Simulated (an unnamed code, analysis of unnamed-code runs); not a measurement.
**Where V_Li puts its levels in the gap of LiTaF6 (R-3)**

Aim: at which Fermi levels does V_Li in LiTaF6 (R-3) change its charge? The model is a cell of 64 host atoms with 1 Li taken out.

Main program and level: unnamed code; place-levels on PBEsol runs: charge-transition levels and formation energies with image-charge correction and potential alignment at the atomic sites.

## Step 1: Starting point

The cell holds 63 atoms: 7 Li, 8 Ta and 48 F. Cell: a = 11.134 Å, b = 11.134 Å, c = 11.134 Å, α = 60.0°, β = 60.0°, γ = 60.0°. It derives from LiTaF6 (space group R-3). Nearest the centre at fractional (0.250, 0.750, 0.750): F28 at 2.03 Å, F30 at 2.03 Å, F29 at 2.03 Å, F26 at 2.03 Å, F31 at 2.03 Å, F27 at 2.03 Å, Ta2 at 3.94 Å, Ta49 at 3.94 Å.

The host's dielectric constants go in as inputs: 2.05 for the electrons alone, 6.02 with the ions, from a response run on this crystal (DFPT, PBEsol) at that run's own cell.

The cell's shortest repeat is 11.1 Å.

## Step 2: What was run first

Levels follow from differences of total energies between charge states, each relaxed by itself.

Random displacements of about 0.05 Å break the site symmetry at the start, so that the relaxation can reach a distorted minimum if there is one. Forces are taken at the zone centre alone. The cell holds 1 electron more than the neutral one, with a uniform background that keeps it neutral on the whole.

The sampling was tested on the host first: at the k-points planned (1x1x1 Gamma-centred) its energy lies 0.002 eV an atom from the dense-mesh value, under the bound of 0.02 eV set for this test; that bounds the host's error, not the defect's.

One state's input; the others differ in charge, spin, start and seed, and in occupations where the table says so.

qm1.relax_smeared/input.yaml reads:

```yaml
crystal:
  lattice:
    - [5.56337654, 3.21201698, 9.09339948]
    - [-5.56337654, 3.21201698, 9.09339948]
    - [0.0, -6.42403385, 9.09339952]
  atoms:
    - { symbol: Li, position: [0.25, 0.25, 0.25] }
    - { symbol: Ta, position: [0.0, 0.0, 0.0] }
    - { symbol: F, position: [0.37582076, 0.12111146, 0.38199118] }
[... 2 atom lines left out ...]
    - { symbol: F, position: [0.12417924, 0.37888854, 0.11800882] }
[... 3 atom lines left out ...]
    - { symbol: Ta, position: [0.0, 0.0, 0.5] }
[... 1 atom line left out ...]
    - { symbol: F, position: [0.12111146, 0.38199118, 0.87582076] }
[... 5 atom lines left out ...]
    - { symbol: Ta, position: [0.0, 0.5, 0.0] }
[... 3 atom lines left out ...]
    - { symbol: F, position: [0.12417924, 0.87888854, 0.11800882] }
[... 3 atom lines left out ...]
    - { symbol: F, position: [0.37582076, 0.62111146, 0.88199118] }
    - { symbol: F, position: [0.12111146, 0.88199118, 0.87582076] }
    - { symbol: F, position: [0.38199118, 0.87582076, 0.62111146] }
    - { symbol: F, position: [0.12417924, 0.87888854, 0.61800882] }
    - { symbol: F, position: [0.37888854, 0.61800882, 0.62417924] }
    - { symbol: F, position: [0.11800882, 0.62417924, 0.87888854] }
[... 9 atom lines left out ...]
    - { symbol: Ta, position: [0.5, 0.0, 0.5] }
[... 1 atom line left out ...]
    - { symbol: F, position: [0.62111146, 0.38199118, 0.87582076] }
[... 2 atom lines left out ...]
    - { symbol: F, position: [0.87888854, 0.11800882, 0.62417924] }
[... 2 atom lines left out ...]
    - { symbol: Ta, position: [0.5, 0.5, 0.0] }
[... 2 atom lines left out ...]
    - { symbol: F, position: [0.88199118, 0.87582076, 0.12111146] }
[... 2 atom lines left out ...]
    - { symbol: F, position: [0.61800882, 0.62417924, 0.37888854] }
[... 1 atom line left out ...]
    - { symbol: Ta, position: [0.5, 0.5, 0.5] }
[... 5 atom lines left out ...]
    - { symbol: F, position: [0.61800882, 0.62417924, 0.87888854] }
  host:
    repeats: [2, 2, 2]
    atoms:
      - { symbol: Li, position: [0.5, 0.5, 0.5] }
      - { symbol: Ta, position: [0.0, 0.0, 0.0] }
      # ... 6 more atoms of the perfect host
total_charge: -1
basis:
  ecutwfc: 420
  xc_grid: 2
hamiltonian:
  xc: pbesol
kpoints:
  mp_grid: { grid: [1, 1, 1] }
scf:
  occupations: { method: fermi_dirac, width: 0.01 }
  max_iter: 80
output:
  forces: true
  charged_corrections:
    epsilon: 2.05
    static_epsilon: 6.02
    defect_position: [0.25, 0.75, 0.75]
relax:
  f_tol: 0.01
  max_steps: 80
  random_displacement: { amplitude: 0.05, seed: 9351 }
checkpoint:
  write: "../qm1.relax_smeared.run"
  compress: false
  write_wavefunctions: true
  write_every: 100000
```

Started as:

```bash
$ dft run input.yaml --threads 4 --pin off --max-ram 7536MiB --backend cpu --events-out ev --progress --plain --runs-dir out
```

The run of this state that the levels use, under PBEsol:

qm1.point/input.yaml reads:

```yaml
crystal:
  checkpoint: "../qm1.relax_smeared.run"
  host: checkpoint
total_charge: -1
basis:
  ecutwfc: 420
  xc_grid: 2
hamiltonian:
  xc: pbesol
kpoints:
  mp_grid: { grid: [1, 1, 1] }
scf:
  occupations: { method: fermi_dirac, width: 0.01 }
  max_iter: 80
output:
  forces: true
  eigenvalues: true
  charged_corrections:
    epsilon: 2.05
    static_epsilon: 6.02
    defect_position: [0.25, 0.75, 0.75]
  eigenstates: { localisation: true }
  populations: true
  band_densities: [{ bands: [v1, v1] }, { bands: [c1, c1] }]
  write_density: true
  write_potential: true
  volumetric_format: npy
  elf: true
checkpoint:
  read: "../qm1.relax_smeared.run"
  write: "../qm1.point.run"
  compress: false
  write_wavefunctions: false
  write_every: 100000
```

Relaxations under PBEsol at the zone centre alone; times on 4 threads of Arm Neoverse V1, shared host:

| charge | moment (μB) | occupations | outcome | steps | largest displacement against the far atoms (Å) | time |
| --- | --- | --- | --- | --- | --- | --- |
| −1 | 0 | fermi-dirac | converged | 12 | 0.38 | 75 s |
| 0 | 1 | fermi-dirac | converged | 5 | 0.05 | 1.7 min |

Single points under PBEsol at the zone centre alone; times on 4 threads of Arm Neoverse V1, shared host:

| charge | moment (μB) | occupations | outcome | time |
| --- | --- | --- | --- | --- |
| −1 | 0 | fermi-dirac | converged | 6.6 s |
| 0 | 1 | fermi-dirac | converged | 23 s |

Distances (Å) from the ideal centre to the nearest atoms after relaxation with PBEsol:

| charge | moment (μB) | 1. | 2. | 3. | 4. | 5. | 6. |
| --- | --- | --- | --- | --- | --- | --- | --- |
| −1 | 0 | F 2.15 | F 2.15 | F 2.16 | F 2.16 | F 2.16 | F 2.16 |
| 0 | 1 | F 2.06 | F 2.06 | F 2.06 | F 2.07 | F 2.07 | F 2.07 |

## Step 3: Placing the levels, PBEsol

A charged cell interacts with its images and the background, and its potential has another zero than the host's. place-levels removes the first by a point-charge model, screened by the static dielectric constant since the ions have relaxed around the charge, and the second by comparing potentials at atoms far from the defect.

The host is a run of the defect-free crystal in the same cutoffs, grids and k-points, so that basis and sampling errors cancel in part in the differences. Its band edges come from a run of the primitive cell that searches the zone for them. Chemical potentials are energies per atom of Li (bcc), run with the same functional and cutoff.

levels.point.yaml reads:

```yaml
host:
  run: host.point.run
  levels_from: { run: edges.point.run }
states: [qm1.point.run, q0_M1.point.run]
geometry_from:
  qm1.point.run: qm1.relax_smeared.run
  q0_M1.point.run: q0_M1.relax_smeared.run
  host.point.run: host.relax.run
chemical_potentials:
  Li:
    energy: -202.99658
    dataset: "<sha256 of the dataset>"
epsilon: 2.05
static_epsilon: 6.02
vertical:
  - { from: qm1.point.run, to: qm1.point_neutral.run }
```

Started as:

```bash
$ dft place-levels levels.point.yaml -- --threads 4 --pin off --max-ram 7536MiB
```

Numbers of over 12 decimals in the logs are rounded to 6 here.

The program printed:

```text
[... repeated set-up lines and file paths are left out, and long positions are rounded to six places ...]
(0/-1) 0.457 eV above the valence edge, 5.891 eV under the conduction edge
formation energy of charge 0: +7.888 eV with the Fermi level at the valence edge
formation energy of charge -1: +8.346 eV with the Fermi level at the valence edge
vertical -1 to 0: no energy, since no alignment is typed
  the change from vertical[0].from (qm1.point.run) to vertical[0].to (qm1.point_neutral.run): by its potential at epsilon 2.05 it is spread over the cell along a vector, with an rms radius of about 7.6 Å (4.4 4.4 4.4 Å across the planes of the cell's [...]
  edges by pbesol of host.levels_from (edges.point.run), its mesh sampled to repeats of 33.38 Å (the valence edge -0.005 eV and the conduction edge +0.001 eV from those of the host's own run), gap 6.348 eV; the host is sampled to repeats of 11.13 Å
  the defect's cells are sampled to repeats of 11.13 Å, like sampling
  charge 0: +0.000 eV for its dipole among its images, +0.000 omitted
  states[1] (q0_M1.point.run): levels filled in part (TS 0.019 eV): its energy is of no whole electron's
  charge -1: -118360.5683 eV with its correction of +0.467 eV, at epsilon 6.02, aligned at sites: -0.1185 eV, mean over 27 atomic sites at or beyond 5.56 Å from the defect at [0.2500, 0.7500, 0.7500], with +0.000000 for the charge's moments and without [...]
  of states[1] (q0_M1.point.run): its only k-point is the zone centre, where a defect's energies can be off by tenths of an eV or more: see "From the zone centre to a mesh" in the quickstart; [...]
  of states[0] (qm1.point.run): it parts from the run at its places by a charge that spreads by about 4.4 Å along one vector (1.6 Å or more is wide), by its potential at epsilon 2.05, taken for that of held ions (one typed too small widens it), where the cell [...]
  of vertical[0].from (qm1.point.run): its only k-point is the zone centre, where a defect's energies can be off by tenths of an eV or more: see "From the zone centre to a mesh" in the quickstart; [...]
  vertical[0].to (qm1.point_neutral.run): levels filled in part (TS 0.018 eV): its energy is of no whole electron's
  of vertical[0].to (qm1.point_neutral.run): its only k-point is the zone centre, where a defect's energies can be off by tenths of an eV or more: see "From the zone centre to a mesh" in the quickstart; stability_check_not_made
```

The job ended after 0.24 s (4 threads of Arm Neoverse V1, shared host).

Levels between the charges placed, in eV above the valence top:

|  | gap (eV) | (0/−1) |
| --- | --- | --- |
| PBEsol | 6.35 | 0.46 |

Corrections by state:

| charge | moment (μB) | image terms and alignment (eV) | band filling (eV) | ε used | over the lowest of its charge, as the program ranks them, band filling apart (eV) |
| --- | --- | --- | --- | --- | --- |
| 0 | 1.0 | 0.000 | - | - | 0.000 |
| −1 | 0.0 | 0.467 | - | 6.02 | 0.000 |

The charged structures listed were also run neutral, and place-levels reads from each pair, by the potential or the spins, how wide the charge is by which they differ; that can be the carrier of either run.

| charge | rms radius (Å) | spread where it is widest against the cell (Å) | wide from (Å) | reading |
| --- | --- | --- | --- | --- |
| −1 | 7.6 | 4.39 | 1.57 | wide |

The neutral runs of these pairs need not share the spin of the lowest neutral state, and very wide values only mean spread over the cell.

From the program's caveats on the states, each cut to its opening words:

- charge 0 (1 μB), −1: its only k-point is the zone centre, where a defect's energies can be off by tenths of an eV or more
- charge 0 (1 μB): its alignment with the host at atomic sites is doubtful: the mean over the far sites moves by +0.0606 eV from their farther parts to their nearer, more than [...]
- charge 0 (1 μB): flagged: stability check not made
- charge −1: it parts from the run at its places by a charge that spreads by about 4.4 Å along one vector (1.6 Å or more is wide), by its potential at epsilon 2.05, taken [...]
- charge −1: its alignment with the host at atomic sites is doubtful: the mean over the far sites moves by +0.6279 eV from their farther parts to their nearer, more than [...]

Chemical potentials of the elements' reference phases, run alike. Formation energy by charge state (elemental references; gap 6.35 eV):

| charge | at valence top (eV) | at conduction bottom (eV) | correction included (eV) |
| --- | --- | --- | --- |
| 0 | 7.89 | 7.89 | 0.00 |
| −1 | 8.35 | 2.00 | 0.47 |

| Fermi level (eV) | lowest formation energy (eV) |
| --- | --- |
| 0.00 | 7.89 |
| 0.58 | 7.77 |
| 1.15 | 7.19 |
| 1.73 | 6.62 |
| 2.31 | 6.04 |
| 2.88 | 5.46 |
| 3.47 | 4.88 |
| 4.04 | 4.30 |
| 4.62 | 3.73 |
| 5.20 | 3.15 |
| 5.77 | 2.57 |
| 6.35 | 2.00 |

## Step 4: What a wrong or other choice does

The levels are placed again with one choice changed, to see how much they rest on it.

levels.try0.yaml is levels.point.yaml with these lines changed:

```diff
-epsilon: 2.05
-static_epsilon: 6.02
+epsilon: 1.0001
+static_epsilon: 1.0001
```

Started as:

```bash
$ dft place-levels levels.try0.yaml -- --threads 4 --pin off --max-ram 7536MiB
```

The program printed:

```text
(0/-1) 1.642 eV above the valence edge, 4.707 eV under the conduction edge
formation energy of charge 0: +7.888 eV with the Fermi level at the valence edge
formation energy of charge -1: +9.530 eV with the Fermi level at the valence edge
vertical -1 to 0: no energy, since no alignment is typed
[...]
[... the lines on each state left out ...]
```

It took 0.23 s on 4 threads of Arm Neoverse V1, shared host.

The change: no screening of the image charge.

Levels in eV above the valence top; the changed ones are not the defect's:

|  | gap (eV) | (0/−1) |
| --- | --- | --- |
| changed | 6.35 | 1.64 |
| as set up | 6.35 | 0.46 |

The largest shift is 1.18 eV.

## Step 5: Outcome

```json
{"gap of the host": "6.35 eV (PBEsol)", "level (0/minus 1)": "0.46 eV above the valence top", "lowest of the charges placed, just above the valence top (0.02 eV)": "0", "lowest of the charges placed, just below the conduction bottom (0.02 eV)": "−1", "lowest formation energy at mid-gap of the charges run, elemental references": "5.17 eV"}
```

In words: Of the charges placed (−1 and 0), the lowest changes at 0.46 eV (0/−1) above the valence top, in a gap of 6.35 eV. (0/−1) lies nearer to a band edge than the share of the finite-size correction in it (0.47 eV), and that correction holds for a localised charge alone. Charges above 0 and below −1 were not placed, so these runs say nothing of levels that involve them. States placed: 0 at 1 μB; −1 at 0 μB. Other spin states or structures, where not listed, weren't placed. The program doubts the alignment of potentials for at least one state, a sign that the cell is small. Keep in mind: sampling at the zone centre alone can move energies of charged and open-shell states by tenths of an eV or more in cells of this size; PBEsol makes the gap too small and tends to spread out bound carriers; where a gas molecule sets a chemical potential or the host's formation energy, its binding is uncorrected; spin–orbit coupling, which can matter with heavy atoms, is left out.

[Logs are printed without paths, hosts, clocks, repeated set-up lines and the standing remarks that a program may print on its own settings, such as how far it seeks lower states.]

[Hosts, paths, dates, database ids (printed as entryN), source tags and the programs' standing remarks are cut or masked in the printed files.]

[Where a table of states has a column of steps, it counts the stored structures, which are thinned; the runs took as many ionic steps or more.]

[A defect's name tells the site on which it was built; relaxed atoms can leave that site.]

[For some hosts the program warned that the k-mesh of the response run may be too coarse for force constants and the static dielectric constant; such warnings are not shown here.]
